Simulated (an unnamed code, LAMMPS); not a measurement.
# Hybrid functionals on liquid aqueous ZnCl2 at 298 K (333 atoms)

What does exact exchange change in liquid aqueous ZnCl2 at 298 K (333 atoms)?

Main program and level: unnamed code; Kohn-Sham DFT, PBE, PAW (set soft_2), plane waves.

This is a report of a sequence of runs, with most program output left out.

### 1. The structure

The cell holds 333 atoms: 109 O, 218 H, 2 Zn and 4 Cl. Cell: a = 14.933 Å, b = 14.933 Å, c = 14.933 Å, α = 90.0°, β = 90.0°, γ = 90.0°. 109 H2O, 2 Zn2+, 4 Cl- placed at random, at 1.11 g/cm³; overlaps pushed apart, then 10 ps at 398 K with divalent ions of Li, Roberts, Chakravorty and Merz (J. Chem. Theory Comput. 9, 2733 (2013)); Joung-Cheatham ions (J. Phys. Chem. B 112, 9020 (2008)); SPC/E water (Berendsen, Grigera and Straatsma, J. Phys. Chem. 91, 6269 (1987)). Snapshot after 20 ps at 298 K and fixed volume.

What the set-up can't give: The network of contacts between molecules at the start is that of the classical potential that made the cell, and needn't be the one that DFT or experiment would give. The functional has no dispersion term, which matters for the binding between molecules or layers. The density was typed from a rule of thumb and may lie off the real one at this temperature. Only the Γ point is sampled, in a cell whose shortest periodic width is 15 Å.

### 2. The classical run that made the cell

A classical potential makes the cell, at a small fraction of what the same run would cost in DFT.

This step: classical MD, divalent ions of Li, Roberts, Chakravorty and Merz (J. Chem. Theory Comput. 9, 2733 (2013)); Joung-Cheatham ions (J. Phys. Chem. B 112, 9020 (2008)); SPC/E water (Berendsen, Grigera and Straatsma, J. Phys. Chem. 91, 6269 (1987)) (LAMMPS 22 Jul 2025 - Update 4).

in.lmp

```
# liquid aqueous ZnCl2
units real
atom_style full
boundary p p p
bond_style harmonic
angle_style harmonic
dihedral_style opls
improper_style harmonic
special_bonds lj 0 0 0.5 coul 0 0 0.75
read_data data.lmp
neigh_modify delay 0 every 1 check yes one 4000
comm_modify cutoff 12.0
timestep 0.5
thermo_style custom step time temp pe press density
thermo_modify norm yes
# push overlapping molecules apart
pair_style soft 2.6
pair_coeff * * 0.0
variable a equal ramp(1,60)
fix ad all adapt 1 pair soft a * * v_a
velocity all create 398 87627 mom yes dist gaussian
fix lim all nve/limit 0.03
fix lan all langevin 398 398 50 87628 zero yes
thermo 1000
run 3000 post no
unfix ad
pair_style lj/cut/coul/long 9.0
pair_modify mix arithmetic tail yes
pair_coeff 1 1 0.1553 3.1660   # O
pair_coeff 2 2 0.0000 1.0000   # H
pair_coeff 3 3 0.0035 2.2736   # Zn
pair_coeff 4 4 0.0128 4.8305   # Cl
kspace_style pppm 1.0e-4
thermo 100
# [... 17 lines left out ...]
compute msd all msd com yes
thermo 5000
fix md all nvt temp 298 298 100
run 20000 post no
print "== T298: mean square displacement over the hold $(c_msd[4]:%.2f) A^2"
unfix md
uncompute msd
write_dump all custom T298.dump id type xs ys zs modify sort id
```

Run with:

```
$ lmp -in in.lmp -log none -nocite
```

The input also reads data.lmp (atoms, bonds and types; not printed here).

### 3. Plane-wave single point

The first run fixes the reference, at a cutoff of 420 eV.

input.yaml

```yaml
crystal:
  lattice:
    - [14.93349, 0.0, 0.0]
    - [0.0, 14.93349, 0.0]
    - [0.0, 0.0, 14.93349]
  atoms:
    - { symbol: O, position: [0.10353, 0.74222, 0.36042] }
    - { symbol: H, position: [0.03941, 0.7235, 0.36516] }
    - { symbol: H, position: [0.11347, 0.7973, 0.39717] }
    - { symbol: O, position: [0.60322, 0.80149, 0.63787] }
    - { symbol: H, position: [0.58224, 0.78223, 0.57726] }
    - { symbol: H, position: [0.65546, 0.84286, 0.6313] }
    - { symbol: O, position: [0.97119, 0.84561, 0.034] }
    - { symbol: H, position: [0.95474, 0.82556, 0.09574] }
    - { symbol: H, position: [0.99115, 0.79282, 0.99796] }
    - { symbol: O, position: [0.02788, 0.00389, 0.99847] }
    - { symbol: H, position: [0.9949, 0.94938, 0.01912] }
    - { symbol: H, position: [0.08094, 0.98541, 0.96204] }
    - { symbol: O, position: [0.72744, 0.15311, 0.82446] }
    - { symbol: H, position: [0.77892, 0.14678, 0.86682] }
    - { symbol: H, position: [0.75055, 0.15786, 0.76179] }
    - { symbol: O, position: [0.32404, 0.7849, 0.83818] }
    - { symbol: H, position: [0.38631, 0.78287, 0.86273] }
    - { symbol: H, position: [0.31312, 0.73063, 0.8005] }
    - { symbol: O, position: [0.49629, 0.25772, 0.13919] }
    - { symbol: H, position: [0.45695, 0.20754, 0.15966] }
    - { symbol: H, position: [0.4653, 0.31613, 0.14983] }
    - { symbol: O, position: [0.67511, 0.99084, 0.46394] }
    - { symbol: H, position: [0.72229, 0.97991, 0.4177] }
    - { symbol: H, position: [0.63144, 0.94008, 0.46371] }
    - { symbol: O, position: [0.22784, 0.99727, 0.59062] }
    - { symbol: H, position: [0.23141, 0.04635, 0.63604] }
    - { symbol: H, position: [0.25739, 0.94227, 0.61482] }
    - { symbol: O, position: [0.29458, 0.4019, 0.37817] }
    - { symbol: H, position: [0.33788, 0.4484, 0.35704] }
    - { symbol: H, position: [0.25747, 0.38086, 0.32656] }
    - { symbol: O, position: [0.32075, 0.86404, 0.66066] }
    - { symbol: H, position: [0.33012, 0.8161, 0.61485] }
    [... 295 atom lines left out ...]
    - { symbol: Zn, position: [0.71418, 0.42281, 0.8063] }
    - { symbol: Zn, position: [0.78609, 0.20793, 0.21225] }
    - { symbol: Cl, position: [0.97104, 0.30117, 0.9504] }
    - { symbol: Cl, position: [0.85071, 0.47329, 0.40494] }
    - { symbol: Cl, position: [0.5807, 0.80064, 0.43451] }
    - { symbol: Cl, position: [0.83533, 0.97833, 0.33079] }
kpoints:
  mp_grid: { grid: [1, 1, 1] }
hamiltonian:
  xc: pbe
scf:
  occupations: { method: gaussian, width: 0.05 }
output:
  forces: true
  stress: true
  populations: true
  dos:
    method: { smearing: { sigma: 0.08 } }
    de: 0.1
    projected: { site_lists: { Cl: [Cl], H: [H], O: [O], Zn: [Zn] } }
  eigenvalues: true
  write_density: true
  write_potential: true
  volumetric_format: npy
```

Run with:

```
$ dft run input.yaml --threads 6 --pin off --max-ram 102400MiB --backend cuda --events-out ev --progress --plain --runs-dir out
```

Elapsed: 12 s, on 1 × NVIDIA H100 80GB HBM3 with 6 threads of AMD EPYC 7R13 (Zen 3), shared host; peak memory 1.6 GiB.

That memory is the host's; the program planned up to 8.6 GiB on the GPU.

The program notes that the exchange-correlation potential is rough where the density is thin.

The run gave:

* free energy: -76315.4828 eV
* free energy per atom: -229.1756 eV/atom
* SCF cycles: 9
* pressure: -1.162 GPa
* r.m.s. force component: 0.578 eV/Å
* longest force: 3.642 eV/Å
* Fermi energy: 0.2893 eV
* gap (highest filled to lowest empty level): 3.552 eV
* spilling of the projection: 0.01057

The r.m.s. force component of 0.58 eV/Å and the pressure of -1.2 GPa set the scale for the differences below.

### 4. Functional HSE06

HSE06 mixes in a quarter of exact exchange at short range, which counters self-interaction, at a higher cost.

This step: Kohn-Sham DFT, HSE06, PAW (set soft_2), plane waves (unnamed code).

Changes to input.yaml since step 3:

```diff
@@ -10,3 +10,3 @@
 hamiltonian:
-  xc: pbe
+  xc: hse06
 scf:
@@ -22,4 +22 @@
   eigenvalues: true
-  write_density: true
-  write_potential: true
-  volumetric_format: npy
```

The job ended after 2.6 min (1 × NVIDIA H100 80GB HBM3 with 6 threads; peak memory 13 GiB; 11 min of CPU time).

That memory is the host's; the program planned up to 12 GiB on the GPU.

The program notes that the exchange threshold is loose for the stress and the SCF threshold is loose for the stress.

Forces differ from the reference by 351 meV/Å r.m.s., 61 % of their size; the pressure by -2.3 GPa and the gap by +2.0 eV. It took 2.6 min and 16 cycles; the reference's time can't be set against it, since the two runs asked for unlike analyses.

The run gave:

```yaml
free_energy: -76300.7860 eV
free_energy_per_atom: -229.1315 eV/atom
scf_cycles: 16
pressure: -3.457 GPa
r_m_s_force_component: 0.8483 eV/Å
longest_force: 4.116 eV/Å
fermi_energy: -0.3059 eV
spacing_of_highest_filled_and_lowest_empty_level: 5.579 eV
spilling_of_the_projection: 0.01058
```

Length of the force by element and coordination:

| element | coordination | atoms | mean length of the force (eV/Å) | spread | least | most |
| --- | --- | --- | --- | --- | --- | --- |
| Cl | all | 4 | 0.614 | 0.350 | 0.401 | 1.22 |
| H | all | 218 | 1.44 | 0.334 | 0.440 | 2.37 |
| O | all | 109 | 1.29 | 0.68 | 0.200 | 4.12 |
| O | 2 | 97 | 1.10 | 0.349 | 0.200 | 2.07 |
| O | 3 | 12 | 2.86 | 0.682 | 1.86 | 4.12 |
| Zn | all | 2 | 1.89 | 0.352 | 1.53 | 2.24 |

Löwdin charges by element and coordination (they lack the spilled electrons, 0.029 e an atom on average):

| element | coordination | atoms | mean charge (e) | spread | least | most |
| --- | --- | --- | --- | --- | --- | --- |
| Cl | all | 4 | -0.523 | 0.0433 | -0.585 | -0.466 |
| H | all | 218 | 0.397 | 0.013 | 0.355 | 0.426 |
| O | all | 109 | -0.715 | 0.0294 | -0.780 | -0.650 |
| O | 2 | 97 | -0.710 | 0.0263 | -0.763 | -0.650 |
| O | 3 | 12 | -0.759 | 0.0103 | -0.780 | -0.744 |
| Zn | all | 2 | 1.58 | 0.0015 | 1.58 | 1.58 |

States in the cell by windows of 1 eV, zero at the Fermi level; the larger projections on atomic orbitals stand beside the total:

| from (eV) | to (eV) | total | O p | H s |
| --- | --- | --- | --- | --- |
| -10 | -9 | 110.3 | 76.5 | 30.3 |
| -9 | -8 | 19.6 | 12.5 | 3.1 |
| -8 | -7 | 50.4 | 38.5 | 4.8 |
| -7 | -6 | 88.5 | 65.0 | 6.1 |
| -6 | -5 | 76.9 | 66.9 | 2.9 |
| -5 | -4 | 135.9 | 118.0 | 1.1 |
| -4 | -3 | 106.0 | 95.2 | 0.5 |
| -3 | -2 | 6.2 | 5.4 | 0.0 |
| -2 | 2 | 0.0 | 0.0 | 0.0 |
| 2 | 3 | 2.0 | 0.1 | 1.3 |
| 3 | 4 | 9.5 | 0.6 | 5.7 |
| 4 | 5 | 24.2 | 1.7 | 13.7 |

The curve was stored every 0.10 eV, coarse against its broadening of 0.08 eV, so these counts are rough.

Between -25 and -10 eV lie 330 more states.

The levels nearest the highest filled one (over half full), pooled over k-points and spins:

| level less the highest filled one (eV) | occupation |
| --- | --- |
| -0.309 | 2 |
| -0.296 | 2 |
| -0.186 | 2 |
| -0.174 | 2 |
| -0.0233 | 2 |
| 0 | 2 |
| 5.58 | 0 |
| 6.44 | 0 |
| 6.54 | 0 |
| 6.57 | 0 |
| 6.69 | 0 |
| 6.78 | 0 |

### 5. Functional r2SCAN (500 eV)

The meta-GGA r2SCAN uses the kinetic energy density as well as the density and its gradient. Besides, the cutoff goes from 420 to 500 eV.

This step: Kohn-Sham DFT, r2SCAN, PAW (set soft_2), plane waves (unnamed code).

Changes to input.yaml since step 4:

```diff
@@ -10,3 +10,3 @@
 hamiltonian:
-  xc: hse06
+  xc: r2scan
 scf:
```

It took 8.7 s on 1 × NVIDIA H100 80GB HBM3 with 6 threads; peak memory 2.3 GiB.

That memory is the host's; the program planned up to 10.7 GiB on the GPU.

Forces differ from the reference by 261 meV/Å r.m.s., 45 % of their size; the pressure by -2.3 GPa and the gap by +0.52 eV.

### 6. Functional LDA

LDA has no gradient correction and tends to overbind.

This step: Kohn-Sham DFT, LDA, PAW (set soft_2), plane waves (unnamed code).

Changes to input.yaml since step 5:

```diff
@@ -10,3 +10,3 @@
 hamiltonian:
-  xc: r2scan
+  xc: lda
 scf:
```

Elapsed: 5.8 s, on 1 × NVIDIA H100 80GB HBM3 with 6 threads; peak memory 1.6 GiB; 9.9 s of CPU time.

That memory is the host's; the program planned up to 8.6 GiB on the GPU.

Forces differ from the reference by 198 meV/Å r.m.s., 34 % of their size; the pressure by -1.9 GPa and the gap by -0.39 eV.

### 7. Functional PBE0

PBE0 mixes in a quarter of exact exchange at all ranges.

This step: Kohn-Sham DFT, PBE0, PAW (set soft_2), plane waves (unnamed code).

Changes to input.yaml since step 6:

```diff
@@ -10,3 +10,3 @@
 hamiltonian:
-  xc: lda
+  xc: pbe0
 scf:
```

The job ended after 2.9 min (1 × NVIDIA H100 80GB HBM3 with 6 threads; peak memory 13 GiB; 13 min of CPU time).

That memory is the host's; the program planned up to 12 GiB on the GPU.

Forces differ from the reference by 352 meV/Å r.m.s., 61 % of their size; the pressure by -2.3 GPa and the gap by +2.8 eV. It took 2.9 min and 17 cycles; the reference's time can't be set against it, since the two runs asked for unlike analyses.

### 8. Functional PBEsol

PBEsol restores the gradient expansion of exchange for slowly varying densities and usually gives shorter bonds in solids than PBE.

This step: Kohn-Sham DFT, PBEsol, PAW (set soft_2), plane waves (unnamed code).

Changes to input.yaml since step 7:

```diff
@@ -10,3 +10,3 @@
 hamiltonian:
-  xc: pbe0
+  xc: pbesol
 scf:
```

It took 6 s on 1 × NVIDIA H100 80GB HBM3 with 6 threads; peak memory 1.6 GiB; 12 s of CPU time.

That memory is the host's; the program planned up to 8.6 GiB on the GPU.

Forces differ from the reference by 114 meV/Å r.m.s., 20 % of their size; the pressure by -0.72 GPa and the gap by -0.099 eV.

### 9. All settings compared

Differences are against the plane-wave reference (Kohn-Sham DFT, PBE, PAW (set soft_2), plane waves), whose r.m.s. force component is 0.578 eV/Å. Times are for 1 × NVIDIA H100 80GB HBM3 with 6 threads of AMD EPYC 7R13 (Zen 3), shared host. The reference's time includes grids, which some other runs skip.

| run | Δ force, r.m.s. (meV/Å) | share of r.m.s. force (%) | Δ pressure (GPa) | Δ gap (eV) | cycles | time | host memory (GiB) | planned on the GPU (GiB) |
| --- | --- | --- | --- | --- | --- | --- | --- | --- |
| reference | - | - | - | - | 9 | 12 s | 1.6 | 8.6 |
| functional HSE06 | 351 | 60.7 | -2.29 | 2.03 | 16 | 2.6 min | 13 | 12 |
| functional r2SCAN (500 eV) | 261 | 45.2 | -2.33 | 0.520 | 10 | 8.7 s | 2.3 | 11 |
| functional LDA | 198 | 34.3 | -1.92 | -0.395 | 10 | 5.8 s | 1.6 | 8.6 |
| functional PBE0 | 352 | 60.9 | -2.32 | 2.80 | 17 | 2.9 min | 13 | 12 |
| functional PBEsol | 114 | 19.8 | -0.720 | -0.0992 | 10 | 6 s | 1.6 | 8.6 |

### 10. What the reference run shows

The comparisons rest on this run, so its electronic structure is set out here.

Neighbours are counted within 1.21 Å (H-O), 2.48 Å (O-Zn).

Length of the force by element and coordination:

| element | coordination | atoms | mean length of the force (eV/Å) | spread | least | most |
| --- | --- | --- | --- | --- | --- | --- |
| Cl | all | 4 | 0.608 | 0.340 | 0.403 | 1.20 |
| H | all | 218 | 0.916 | 0.299 | 0.122 | 1.79 |
| O | all | 109 | 0.842 | 0.639 | 0.180 | 3.64 |
| O | 2 | 97 | 0.657 | 0.300 | 0.180 | 2.11 |
| O | 3 | 12 | 2.34 | 0.686 | 1.37 | 3.64 |
| Zn | all | 2 | 1.90 | 0.353 | 1.55 | 2.26 |

Löwdin charges by element and coordination (they lack the spilled electrons, 0.029 e an atom on average):

| element | coordination | atoms | mean charge (e) | spread | least | most |
| --- | --- | --- | --- | --- | --- | --- |
| Cl | all | 4 | -0.486 | 0.0433 | -0.548 | -0.429 |
| H | all | 218 | 0.387 | 0.0132 | 0.345 | 0.418 |
| O | all | 109 | -0.696 | 0.0307 | -0.763 | -0.628 |
| O | 2 | 97 | -0.690 | 0.0269 | -0.743 | -0.628 |
| O | 3 | 12 | -0.744 | 0.0099 | -0.763 | -0.728 |
| Zn | all | 2 | 1.56 | 0.003 | 1.55 | 1.56 |

States in the cell by windows of 1 eV, zero at the Fermi level; the larger projections on atomic orbitals stand beside the total:

| from (eV) | to (eV) | total | O p | H s | O s |
| --- | --- | --- | --- | --- | --- |
| -10 | -9 | 103.2 | 70.8 | 30.1 | 0.2 |
| -9 | -8 | 95.8 | 66.7 | 27.0 | 0.2 |
| -8 | -7 | 15.5 | 10.0 | 1.8 | 0.7 |
| -7 | -6 | 60.3 | 46.2 | 5.8 | 5.7 |
| -6 | -5 | 86.7 | 66.4 | 5.9 | 7.3 |
| -5 | -4 | 88.5 | 69.2 | 2.7 | 4.2 |
| -4 | -3 | 151.1 | 133.2 | 1.1 | 1.1 |
| -3 | -2 | 75.0 | 69.4 | 0.4 | 0.5 |
| -2 | -1 | 3.1 | 2.0 | 0.0 | 0.1 |
| -1 | 1 | 0.0 | 0.0 | 0.0 | 0.0 |
| 1 | 2 | 2.0 | 0.1 | 1.3 | 0.4 |
| 2 | 3 | 10.8 | 0.8 | 6.6 | 2.0 |
| 3 | 4 | 25.1 | 2.2 | 14.5 | 4.0 |
| 4 | 5 | 33.3 | 3.0 | 17.4 | 4.2 |

The curve was stored every 0.10 eV, coarse against its broadening of 0.08 eV, so these counts are rough.

Between -23 and -10 eV lie 245 more states.

The levels nearest the highest filled one (over half full), pooled over k-points and spins:

| level less the highest filled one (eV) | occupation |
| --- | --- |
| -0.389 | 2 |
| -0.379 | 2 |
| -0.301 | 2 |
| -0.255 | 2 |
| -0.179 | 2 |
| 0 | 2 |
| 3.55 | 0 |
| 4.39 | 0 |
| 4.49 | 0 |
| 4.54 | 0 |
| 4.62 | 0 |
| 4.74 | 0 |

Valence density in the ab plane at fractional z = 0.216, with atoms of O and H and Zn within 0.2 Å of it. It is the smooth field of the valence electrons, not physical close to the nuclei.

Values in units of 1e0 e/Å³, 13 rows by 16 columns, each cell a mean:
```
0.0 0.1 0.4 0.8 0.2 0.0 0.0 0.0 0.0 0.0 0.0 0.0 0.0 0.0 0.0 0.0
0.0 0.0 0.3 1.0 0.2 0.3 0.2 0.0 0.0 0.0 0.0 0.0 0.0 0.2 0.3 0.0
0.0 0.1 0.1 0.0 0.0 0.6 1.0 0.1 0.0 0.0 0.0 0.0 0.0 1.3 3.3 0.2
0.0 0.7 1.5 0.1 0.0 0.0 0.1 0.5 0.3 0.1 0.1 0.0 0.0 0.2 0.5 0.0
0.0 0.2 0.2 0.0 0.0 0.0 0.0 0.2 0.3 0.7 2.3 0.3 0.0 0.0 0.0 0.0
0.1 0.2 0.0 0.0 0.0 0.0 0.1 0.1 0.1 0.1 0.6 0.3 0.1 0.0 0.0 0.0
0.2 0.1 0.0 0.0 0.0 0.0 0.0 0.1 0.0 0.0 0.2 2.3 1.4 0.0 0.1 0.6
0.5 0.0 0.0 0.5 0.2 0.0 0.0 0.0 0.0 0.0 0.1 0.7 0.4 0.0 0.6 3.4
0.1 0.1 0.2 3.2 1.5 0.1 0.0 0.0 0.0 0.0 0.8 2.2 0.1 0.1 0.1 0.2
0.0 0.0 0.0 0.2 0.2 0.2 0.1 0.1 0.1 0.1 1.1 2.3 2.4 0.7 0.1 0.0
0.0 0.0 0.0 0.0 0.0 0.2 0.1 0.1 0.1 0.0 0.1 0.3 7.2 1.9 1.1 0.2
0.0 0.0 0.0 0.0 0.1 0.1 0.0 0.1 1.4 1.3 0.2 0.4 0.2 1.0 3.2 0.5
0.0 0.0 0.0 0.0 0.1 0.1 0.0 0.1 1.0 0.9 0.0 0.0 0.0 0.1 0.1 0.0
```
Columns run along a (14.9 Å), rows up along b (14.9 Å). Atoms in or near the plane, at fractional coordinates: O at (0.88, 0.12), H at (0.95, 0.13), O at (0.69, 0.29), H at (0.63, 0.27), H at (0.69, 0.36), O at (0.88, 0.79), H at (0.15, 0.92), H at (0.35, 0.84), O at (0.23, 0.34), O at (0.95, 0.42), H at (0.69, 0.52), Zn at (0.79, 0.21).

Electrostatic potential energy in the ab plane at fractional z = 0.216, with atoms of O and H and Zn within 0.2 Å of it. With pseudopotentials it is smooth inside the atoms' cores, unlike the true potential.

Ten even steps from '0' (-33 eV) to '9' (5 eV), each cell a mean:
```
9999998899999999999999999999999999999999999
9999981253699999999999999999999999999999999
9999986664699987899999999999999999999889999
9999999999999841479999999999999999998447999
9999999999999985348999999999999999995000899
9999857999999999889878999999999999997214999
9999512799999999998427899999999999999768999
9999866899999999999877899756689999999999999
9999988999999999999999998610059999999999999
9999999999999999999999999975589999999999999
9889999999999999998789999999865899999999999
8779999999999999998889999999831348999999999
8999999999999999999999999999983005999999656
6999999999999999999999999999997568999997000
4799999985479999999999999999964799999999633
7899999830007899999999999999830599999999998
9999999875455799999999999986300079999999999
9999999999998999999999999971332464357999999
9999999999999999999999999998888710004899999
9999999999999999999999999999998741015767889
9999999999998899999999998998788888786000216
9999999999997789999987411598789999998313778
9999999999999999999985311599999999999889999
9999999999999999999999989999999999999999999
```
Columns run along a (14.9 Å; values clipped at the 3rd and 97th percentile), rows up along b (14.9 Å). Atoms in or near the plane, at fractional coordinates: O at (0.88, 0.12), H at (0.95, 0.13), O at (0.69, 0.29), H at (0.63, 0.27), H at (0.69, 0.36), O at (0.88, 0.79), H at (0.15, 0.92), H at (0.35, 0.84), O at (0.23, 0.34), O at (0.95, 0.42), H at (0.69, 0.52), Zn at (0.79, 0.21).

Mean Löwdin charges: Cl -0.49, H +0.39, O -0.70, Zn +1.56 e (they miss 1.1 % of the electrons, so they add up to more than the cell's charge). The largest share in the top eV of filled states is O p (90 % of the projected weight), and in the lowest eV of empty states H s (69 % of the projected weight).

(Continued in part 2 of 2.)

[Logs are printed without paths, hosts, clocks, repeated set-up lines and the standing remarks that a program may print on its own settings, such as how far it seeks lower states.]

[Hosts, paths, dates, database ids (printed as entryN), source tags and the programs' standing remarks are cut or masked in the printed files.]
